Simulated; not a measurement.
# Cost against accuracy in the optics of InBiSe2S (model structure), part 2 of 2

How far do the settings move the optical read-outs of InBiSe2S (model structure)? The cell was made here by substitution or stacking, whether or not such a phase is known.

DFT, PBE, plane-wave PAW, default files, scalar-relativistic, independent-particle optical response without local fields.

So far. Step 4 (Sum at the mesh points, 10×10×1): The static polarisability goes from 10.3 to 10.4 Å and the least direct gap stays at 1.49 eV, in 44 % of the base run's time. Step 5 (Scissors of 1 eV): The static polarisability goes from 10.3 to 7.86 Å, the least direct gap goes from 1.49 to 2.49 eV, the onset goes from 1.56 to 2.55 eV and the strongest peak goes from 3.30 to 4.30 eV, at about the same cost.

**6. Another setting tried**

In this try the input is made faulty on purpose, to show what that does.

input.yaml reads:

```yaml
crystal:
  lattice:
    - [4.0367982078, -5.8e-09, 0.0]
    - [2.0183991089, 3.495969795, 0.0]
    - [0.0, 0.0, 36.9338783474]
  atoms:
    - { symbol: Bi, position: [0.3333333333, 0.3333333333, 0.2600648435] }
    - { symbol: In, position: [0.6666666667, 0.6666666667, 0.3644752193] }
    - { symbol: Se, position: [0.0, 0.0, 0.3147544965] }
    - { symbol: Se, position: [0.6666666667, 0.6666666667, 0.2158815799] }
    - { symbol: S, position: [0.3333333333, 0.3333333333, 0.3955222609] }
  periodic: [true, true, false]
kpoints:
  mp_grid: { grid: [8, 8, 1] }
scf:
  occupations: { method: fixed }
  max_iter: 60
hamiltonian:
  xc: pbe
  pseudopotentials: { kind: paw }
output:
  optics:
    e_range: [0, 12]
    de: 0.05
    sigma: 0.05
    nscf_kmesh: { grid: [12, 12, 1] }
    bands: { spectra_wanted_up_to: 12 }
basis:
  ecutwfc: 60
```

Command:

```console
$ dft run input.yaml --threads 4 --pin off --max-ram 8192MiB --backend cpu --events-out ev --progress --plain --runs-dir out
```

Numbers of over 12 decimals in the logs are rounded to 6 here.

Output:

```text
Warning: basis.ecutwfc = 60 eV is below the records' recommended 420 eV, and the density's cutoff is lower with it unless basis.ecutrho_ratio is high enough to keep the records' density cutoff: compare with a run at a higher cutoff
Warning: basis.ecutrho_ratio 4 (ecutrho = 240 eV, dense FFT grid 12×12×96): the grid does not resolve the core-correction charge of S (measure 5.16 e/Å^2.5), In (2.97), Se (2.27), Bi (0.49); warned from 0.08. The energy and each atom's force then go with where the atoms sit on the grid: [figures from the program's tests cut] If this deck is also warned that a cutoff or its ratio is below what is recommended, mend tha [...]
[...]
Crystal: 5 atoms, lattice volume = 521.230 Å³
Basis set: ecut = 60 eV, 581 PW (Γ)
Bands: 40, of which v1, the nominal top of the filled ones, is band 33 counted from 1 (32 counted from 0)
Symmetry: 6 space group operations
[...]
k-points: 10 of 64 (time reversal used)
[...]
SCF iter   1: F=—  HF=-28460.180801 eV  |F-HF|=—  |Δ(HF+E_count)|=         —  Δρ=6.18e-1  dr2=3.09e3  ethr=1.77e-3  ⟨swp⟩=8.4  Hψ=2395  notcnv=0  defer=49
[...]
SCF iter  24: F=-27059.720434 eV  HF=-27059.720434 eV  |F-HF|=4.37e-11  |Δ(HF+E_count)|=  5.82e-11  Δρ=9.95e-9  dr2=1.48e-12  ethr=1.00e-12  ⟨swp⟩=34.3  Hψ=4288  notcnv=0
SCF 1 converged in 24 iterations: F = -27059.720434 eV  dr2 = 1.48e-12
[...]
NSCF: frozen V_eff on 19 k-points
[...]
output.optics treated this state as an insulator: at every k-point that it summed the same number of bands is full, by the fillings or by a gap over which no carriers count (output.optics.smearing_carriers). But over those k-points and any high-symmetry points off the mesh that the run solved, at its own density, the highest filled band and the lowest empty one do not stand apart: band 32 reaches -34.5906 eV at k = (0.0000, -0.5000, 0.0000) and band 33 falls to -36.4848 eV at k = (0.0833, 0.1667, 0.0000) (bands counted from 0, k in fractional coordinates): by these levels they overlap by 1.894 eV. [rest of the remark cut]
output.optics: what the bands over the 73 summed would add to eps1, eps2 and the energy-loss function is held between a lower and an upper bound (3 Lanczos steps). eps1, eps2 and their loss function (loss_summed_bands) are given on every row as the summed bands alone make them. Along an axis, on a row where the two bounds hold the loss function to about 1 % of the greater of itself and 0.5 % of |1/eps|, its cell (loss_completed) is given, with the completed eps1 and eps2 that it is formed of (a cell that is left empty reads nan in the table and null in the record). The two bounds hold it so along every axis on all 241 rows up to 12.000 eV. [rest of the remark cut]
SCF converged after 24 iterations
Free energy (F): -27059.720434 eV
[...]
Internal energy: -27059.720434 eV  (E = F + TS)
E sigma→0 (E₀):  -27059.720434 eV
Fermi energy:    -34.590605 eV
[...]
--- Band table (eV; the first three rows and the last of 10) ---
  k-point 0: bands = [... 29 lower, -38.3942, -37.5326, -37.5326, -36.6035, -35.9426, -35.9426, -34.7709, -34.6401, ... 3 higher]
  k-point 1: bands = [... 29 lower, -38.4765, -37.3491, -37.2025, -36.8158, -36.4260, -36.2666, -35.1272, -34.8807, ... 3 higher]
  k-point 2: bands = [... 29 lower, -37.2315, -37.0453, -36.4425, -36.0892, -35.4007, -35.3775, -35.1778, -34.7155, ... 3 higher]
  k-point 9: bands = [... 29 lower, -36.3466, -35.9692, -35.7724, -35.4785, -35.2255, -34.8657, -34.7920, -34.5041, ... 3 higher]
  the weakly bound empty levels are not read free of the cell's end (no_gap_told)
```

Wall time 15 s (4 threads of Arm Neoverse V2, shared host); peak memory 0.74 GiB; 55 s of CPU time.

The run finished. A setting was moved off its sound value on purpose, so it serves as a test and not as the result.

The fault put into the input: a cutoff far too low (basis = {"ecutwfc": 60}).

The cure is to go back to the base run's input.

The static polarisability goes from 10.3 to 468 Å, the least direct gap goes from 1.49 to 0.0425 eV, the onset goes from 1.56 to 0.0425 eV and the strongest peak, at 3.30 eV before, now lies at 0.339 eV, in 14 % of the base run's time.

The absorbance of the free sheet has structure finer than the step of the table below, so its rows give means over 0.25 eV, whole bins alone (the curve runs from 0 to 12 eV). Peaks (eV: height): sound run 2.100: 22.8, 3.050: 28.1, 3.300: 30.9, 4.500: 21.5, 5.550: 13.4, 7.700: 18.7; this run 0.150: 26.1, 0.350: 29.2, 0.850: 22.6, 1.100: 28.9, 1.950: 11.5, 9.650: 11.6.

The runs together. The absorbance of the free sheet by photon energy; means over each step:

| photon energy (eV) | sound run (%) | this run (%) |
| --- | --- | --- |
| 0.25 | 0 | 24.1 |
| 0.50 | 0 | 21.6 |
| 0.75 | 0 | 17.4 |
| 1.00 | 0 | 22.0 |
| 1.25 | 3.9e-5 | 19.3 |
| 1.50 | 0.644 | 11.5 |
| 1.75 | 6.61 | 9.00 |
| 2.00 | 16.5 | 9.96 |
| 2.25 | 17.8 | 9.44 |
| 2.50 | 12.2 | 9.93 |
| 2.75 | 14.3 | 8.25 |
| 3.00 | 23.6 | 7.08 |
| 3.25 | 28.2 | 6.54 |
| 3.50 | 27.5 | 5.61 |
| 3.75 | 23.3 | 4.23 |
| 4.00 | 20.4 | 3.39 |
| 4.25 | 15.3 | 3.63 |
| 4.50 | 19.2 | 4.00 |
| 4.75 | 13.5 | 3.33 |
| 5.00 | 10.9 | 3.75 |
| 5.25 | 7.74 | 3.10 |
| 5.50 | 11.0 | 2.25 |
| 5.75 | 12.1 | 2.09 |
| 6.00 | 10.5 | 1.37 |
| 6.25 | 11.3 | 1.15 |
| 6.50 | 10.7 | 1.55 |
| 6.75 | 11.2 | 1.69 |
| 7.00 | 10.6 | 0.962 |
| 7.25 | 14.6 | 1.37 |
| 7.50 | 15.2 | 1.62 |
| 7.75 | 18.0 | 1.66 |
| 8.00 | 15.4 | 3.64 |
| 8.25 | 15.4 | 4.00 |
| 8.50 | 11.7 | 3.22 |
| 8.75 | 10.4 | 3.22 |
| 9.00 | 10.7 | 3.47 |
| 9.25 | 10.5 | 4.88 |
| 9.50 | 9.26 | 7.90 |
| 9.75 | 8.49 | 10.6 |
| 10.00 | 7.88 | 8.60 |
| 10.25 | 7.39 | 8.24 |
| 10.50 | 6.74 | 7.39 |
| 10.75 | 7.77 | 8.66 |
| 11.00 | 6.88 | 8.10 |
| 11.25 | 7.13 | 8.08 |
| 11.50 | 6.73 | 7.58 |
| 11.75 | 6.66 | 7.89 |

**7. Spin-orbit coupling**

Does spin-orbit coupling matter here? It needs spinor wave functions, so it costs several times more.

This step: DFT, PBE, plane-wave PAW, default files, with spin-orbit coupling, independent-particle optical response without local fields.

input.yaml: that of step 6 with these lines changed.

```diff
@@ -16,6 +16,8 @@
   occupations: { method: fixed }
-  max_iter: 60
 hamiltonian:
   xc: pbe
-  pseudopotentials: { kind: paw }
+  pseudopotentials: { kind: paw_fr }
+magnetization:
+  noncollinear: true
+  spin_orbit: true
 output:
@@ -27,3 +29 @@
     bands: { spectra_wanted_up_to: 12 }
-basis:
-  ecutwfc: 60
```

Output:

```text
[...]
Crystal: 5 atoms, lattice volume = 521.230 Å³
Basis set: ecut = 420 eV, 10215 PW (Γ)
Bands: 80, of which v1, the nominal top of the filled ones, is band 66 counted from 1 (65 counted from 0)
[...]
k-points: 10 of 64 (time reversal used)
[...]
SCF 1 converged in 17 iterations: F = -29880.659568 eV  dr2 = 2.27e-12
[...]
SCF converged after 17 iterations
Magnetization: |M| = 0.0000 μB,  M = (+0.0000, +0.0000, +0.0000) μB
[...]
Free energy (F): -29880.659568 eV
[...]
Fermi energy:    -5.992319 eV
[...]
(head of the table of spectra)
# eps_inf(xx yy zz) = 5.085454 5.085454 4.122856
# eps_inf_bands = all
# eps_inf_summed_bands(xx yy zz) = 5.052462 5.052462 4.089908
# eps_inf_completed(xx yy zz) = 5.085454 5.085454 4.122856
# k_sum = mesh_cells
# eps2_relative_error = 0.0006
# eps_inf_relative_error = 0.0038
# f_sum_n_eff(xx yy zz) = 29.479471 29.479471 29.468692 of n_electrons = 66.000000
# f_sum_n_eff_momentum_only(xx yy zz) = 26.648642 26.648642 26.617848
# n_bands = 187
# n_bands_set_by = photon_energy
# valid_up_to_ev = 18.244623
# evaluated_top_ev = 66.950000
# all_electron_strengths = true
# band_completion = completed
# lanczos_steps = 7
# wanted_up_to_ev = 12.000000
# change_inside_cells = 0.0002 (estimated)
```

Elapsed: 16 min, on 4 threads; peak memory 5 GiB; 57 min of CPU time.

Numbers from this step:

| Item | Value |
| --- | --- |
| static polarisability along x | 12.01 Å |
| onset (0.5 % absorbance, or the direct gap if higher) | 1.138 eV |
| strongest absorbance peak | 3.976 eV |
| peak absorbance | 26.57 % |
| least direct gap on the mesh | 1.138 eV |
| bands summed | 187 |
| spectra valid up to | 18.24 eV |
| program's estimate of the k-sum error in Im epsilon | 0.06 % |
| electrons in the f-sum | 29.48 |

The absorbance of the free sheet has structure finer than the step of the table below, so its rows give means over 0.25 eV, whole bins alone (the curve runs from 0 to 12 eV). Peaks (eV: height): base run 2.100: 22.8, 3.050: 28.1, 3.300: 30.9, 4.500: 21.5, 5.550: 13.4, 7.700: 18.7; spin-orbit coupling 1.900: 21.6, 3.650: 24.5, 4.000: 26.0, 4.800: 20.3, 7.750: 16.8.

The runs together. The absorbance of the free sheet by photon energy; means over each step:

```csv
photon energy (eV),base run (%),spin-orbit coupling (%)
0.75,0,0
1.00,0,0.460
1.25,3.9e-5,6.23
1.50,0.644,6.34
1.75,6.61,13.5
2.00,16.5,19.5
2.25,17.8,12.4
2.50,12.2,12.2
2.75,14.3,13.5
3.00,23.6,16.1
3.25,28.2,21.1
3.50,27.5,22.3
3.75,23.3,22.7
4.00,20.4,22.8
4.25,15.3,17.6
4.50,19.2,14.9
4.75,13.5,18.2
5.00,10.9,12.8
5.25,7.74,10.5
5.50,11.0,11.5
5.75,12.1,10.9
6.00,10.5,10.4
6.25,11.3,11.7
6.50,10.7,11.4
6.75,11.2,11.4
7.00,10.6,11.1
7.25,14.6,13.4
7.50,15.2,15.5
7.75,18.0,16.4
8.00,15.4,15.9
8.25,15.4,14.9
8.50,11.7,12.3
8.75,10.4,11.0
9.00,10.7,10.7
9.25,10.5,10.6
9.50,9.26,9.76
9.75,8.49,8.72
10.00,7.88,8.11
10.25,7.39,7.81
10.50,6.74,7.31
10.75,7.77,7.50
11.00,6.88,7.00
11.25,7.13,7.05
11.50,6.73,6.83
11.75,6.66,6.53
```

The static polarisability goes from 10.3 to 12.0 Å, the least direct gap goes from 1.49 to 1.14 eV, the onset goes from 1.56 to 1.14 eV and the strongest peak, at 3.30 eV before, now lies at 3.98 eV (another peak of like height takes the lead), at 9.0 times the base run's time.

**8. Line width, 0.3 eV**

Only the lines' width or shape changes, not the transitions.

This step: DFT, PBE, plane-wave PAW, default files, scalar-relativistic, independent-particle optical response without local fields.

input.yaml: that of step 7 with these lines changed.

```diff
@@ -18,6 +18,3 @@
   xc: pbe
-  pseudopotentials: { kind: paw_fr }
-magnetization:
-  noncollinear: true
-  spin_orbit: true
+  pseudopotentials: { kind: paw }
 output:
@@ -26,3 +23,3 @@
     de: 0.05
-    sigma: 0.05
+    sigma: 0.3
     nscf_kmesh: { grid: [12, 12, 1] }
```

Output:

```text
[...]
Crystal: 5 atoms, lattice volume = 521.230 Å³
Basis set: ecut = 420 eV, 10215 PW (Γ)
Bands: 40, of which v1, the nominal top of the filled ones, is band 33 counted from 1 (32 counted from 0)
[...]
k-points: 10 of 64 (time reversal used)
[...]
SCF 1 converged in 14 iterations: F = -29836.780947 eV  dr2 = 3.22e-12
[...]
SCF converged after 14 iterations
Free energy (F): -29836.780947 eV
[...]
Fermi energy:    -6.057076 eV
[...]
(head of the table of spectra)
# eps_inf(xx yy zz) = 4.541061 4.541061 3.932547
# eps_inf_bands = all
# eps_inf_summed_bands(xx yy zz) = 4.510963 4.510963 3.902296
# eps_inf_completed(xx yy zz) = 4.541061 4.541061 3.932547
# k_sum = mesh_cells
# eps2_relative_error = 0.0004
# eps_inf_relative_error = 0.0038
# f_sum_n_eff(xx yy zz) = 30.519310 30.519310 30.457680 of n_electrons = 66.000000
# f_sum_n_eff_momentum_only(xx yy zz) = 27.172417 27.172417 27.130079
# n_bands = 101
# n_bands_set_by = photon_energy
# valid_up_to_ev = 18.654767
# evaluated_top_ev = 68.800000
# all_electron_strengths = true
# band_completion = completed
# lanczos_steps = 7
# wanted_up_to_ev = 12.000000
# change_inside_cells = 0.0002 (estimated)
```

Run time: 1.8 min. Hardware: 4 threads; peak memory 1.7 GiB.

Read-outs, printed or worked out from the files:

| Item | Value |
| --- | --- |
| static polarisability along x | 10.41 Å |
| onset (0.5 % absorbance, or the direct gap if higher) | 1.493 eV |
| strongest absorbance peak | 3.375 eV |
| peak absorbance | 27.47 % |
| least direct gap on the mesh | 1.493 eV |
| bands summed | 101 |
| spectra valid up to | 18.65 eV |
| program's estimate of the k-sum error in Im epsilon | 0.04 % |
| electrons in the f-sum | 30.52 |

The absorbance of the free sheet has structure finer than the step of the table below, so its rows give means over 0.25 eV, whole bins alone (the curve runs from 0 to 12 eV). Peaks (eV: height): base run 2.100: 22.8, 3.050: 28.1, 3.300: 30.9, 4.500: 21.5, 5.550: 13.4, 7.700: 18.7; line width, 0.3 eV 3.400: 27.5, 7.750: 16.7.

The runs together. Absorbance of the free sheet against photon energy; means over each step:

```
photon energy (eV)  base run (%)  line width, 0.3 eV (%)
              0.75             0                  2.4e-4
              1.00             0                  0.0161
              1.25        3.9e-5                   0.323
              1.50         0.644                    2.27
              1.75          6.61                    7.40
              2.00          16.5                    14.0
              2.25          17.8                    16.4
              2.50          12.2                    14.9
              2.75          14.3                    16.7
              3.00          23.6                    22.4
              3.25          28.2                    26.7
              3.50          27.5                    26.8
              3.75          23.3                    24.0
              4.00          20.4                    20.4
              4.25          15.3                    17.8
              4.50          19.2                    16.9
              4.75          13.5                    14.4
              5.00          10.9                    11.2
              5.25          7.74                    9.60
              5.50          11.0                    10.5
              5.75          12.1                    11.4
              6.00          10.5                    11.2
              6.25          11.3                    11.0
              6.50          10.7                    10.9
              6.75          11.2                    11.0
              7.00          10.6                    11.8
              7.25          14.6                    13.8
              7.50          15.2                    15.8
              7.75          18.0                    16.6
              8.00          15.4                    16.0
              8.25          15.4                    14.5
              8.50          11.7                    12.5
              8.75          10.4                    11.0
              9.00          10.7                    10.6
              9.25          10.5                    10.2
              9.50          9.26                    9.45
              9.75          8.49                    8.58
             10.00          7.88                    7.93
             10.25          7.39                    7.41
             10.50          6.74                    7.19
             10.75          7.77                    7.29
             11.00          6.88                    7.16
             11.25          7.13                    6.99
             11.50          6.73                    6.79
             11.75          6.66                    6.62
```

The static polarisability goes from 10.3 to 10.4 Å, the least direct gap stays at 1.49 eV, the onset goes from 1.56 to 1.49 eV and the strongest peak goes from 3.30 to 3.38 eV, at about the same cost.

**9. The ladder**

Missteps, static runs and runs along another axis are left out of this table.

Times are for 4 threads of Arm Neoverse V2, shared host. The runs compared:

| no. | run | static polarisability along x (Å) | least direct gap on the mesh (eV) | time | memory (GiB) |
| --- | --- | --- | --- | --- | --- |
| 1 | spectrum | 10.35 | 1.493 | 1.8 min | 1.7 |
| 2 | sum at the mesh points, 10×10×1 (k not converged) | 10.42 | 1.493 | 47 s | 1.5 |
| 3 | scissors of 1 eV | 7.859 | 2.493 | 98 s | 1.7 |
| 4 | spin-orbit coupling | 12.01 | 1.138 | 16 min | 5.0 |
| 5 | line width, 0.3 eV | 10.41 | 1.493 | 1.8 min | 1.7 |

**10. What came out**

```json
{"static polarisability along x": "10.3 Å", "onset (0.5 % absorbance, or the direct gap if higher)": "1.56 eV", "strongest absorbance peak": "3.30 eV", "peak absorbance": "30.9 %"}
```

The static polarisability, missteps apart, moves most in “scissors of 1 eV” (-24 %) and “spin-orbit coupling” (+16 %). It changes by under 1 % in “sum at the mesh points, 10×10×1” and “line width, 0.3 eV”. In the base run the highest peak of the absorbance is 30.9 % of normally incident light, at 3.30 eV (E ∥ x, up to 12 eV). Across the runs of step 9 the static polarisability along x runs from 7.86 Å (scissors of 1 eV) to 12.0 Å (spin-orbit coupling), while the wall time spans a factor of 20. Excitons and phonon-assisted transitions are missing, and so are local fields; PBE gaps are as a rule too small, which pulls the onset down and the polarisability up, while the missing spin-orbit coupling works the other way with such heavy atoms. In the base run ε includes the program's bounded estimate of what the bands above those summed add. Spin-orbit coupling is left out of the base run although heavy atoms are present. In the base run the cell is 36.9 Å high, and the in-plane polarisability is (ε − 1) times that height over 4π; a run in another cell uses its own height.

[Logs are printed without paths, hosts, clocks, repeated set-up lines and the standing remarks that a program may print on its own settings, such as how far it seeks lower states.]

[Hosts, paths, dates, database ids (printed as entryN), source tags and the programs' standing remarks are cut or masked in the printed files.]
